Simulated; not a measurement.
# CdSe: electronic free energy of the static lattice less the lowest against volume, fitted and tested on a withheld row

System: CdSe, 1 Cd and 1 Se in the cell, space group F-43m. From the study “CdSe: band edges against volume”.

Method: DFT LDA, scalar-relativistic, plane waves, PAW. Settings shared by all rows: cutoff 420 eV, 10×10×10 k-mesh, Gaussian occupations, smearing width 0.01 eV. A parabola through the 4 points from -3.0 to 4.1 GPa with the conduction minimum at Γ gives a gap of 0.40 eV and a slope of 35 meV/GPa at zero pressure. Semilocal functionals usually give gaps that are too small, and light masses that are too light along with them. Spin–orbit coupling is left out, which can shift and split bands of the heavier elements.

Each row is one run; the cell is scaled evenly and the fractional positions agree within 0.0002.

The table, with one value held back (times on 4 threads of Arm Neoverse V2, shared host):

| volume (Å³/atom) | electronic free energy of the static lattice less the lowest (meV/atom) | time |
| --- | --- | --- |
| 23.04 | 145.6 | 2.5 s |
| 24.395 | ? | 2.6 s |
| 25.479 | 15.6 | 2.7 s |
| 26.292 | 0.4 | 2.8 s |
| 27.919 | 0.0 | 2.9 s |
| 28.732 | 11.6 | 3 s |

Q: What electronic free energy of the static lattice less the lowest should the row at volume = 24.395 Å³/atom hold? Fit a suitable law to the other rows.

**Law.** Energy against volume follows the Birch–Murnaghan form, which is a polynomial in the Eulerian strain: second order (which fixes B′ at 4), a parabola in t = (V/26.292)^(−2/3) − 1. In symbols, E = c0 + c1 t + c2 t², with electronic free energy of the static lattice less the lowest in meV/atom.

**Fit.** Least squares on 5 rows gives c0 = 0.29089, c1 = 483.053 and c2 = 11908.

| volume (Å³/atom) | t | computed | fit | computed − fit |
| --- | --- | --- | --- | --- |
| 23.04 | 0.092012 | 145.6 | 145.55 | 0.05 |
| 25.479 | 0.021161 | 15.6 | 15.84 | -0.24 |
| 26.292 | 0 | 0.4 | 0.29 | 0.11 |
| 27.919 | -0.039238 | 0.0 | -0.33 | 0.33 |
| 28.732 | -0.057448 | 11.6 | 11.84 | -0.24 |

The slope vanishes at t = -0.02028, so the minimum lies at V = 26.292 × (1 + t)^(−3/2) = 27.11 Å³/atom. There B = V d²E/dV² = (4/9)(1 + t)² (d²E/dt²) / V = 60 GPa.

**Prediction.** At volume = 24.395 Å³/atom, t = 0.051192, so the law predicts 56.22 meV/atom. The computed value is 55.5 meV/atom, 0.72 below the prediction. The row lies between fitted rows, so this is an interpolation. The miss is 3.3 times the rms residual of the fit, 0.22.

[Hosts, paths, dates, database ids (printed as entryN), source tags and the programs' standing remarks are cut or masked in the printed files.]
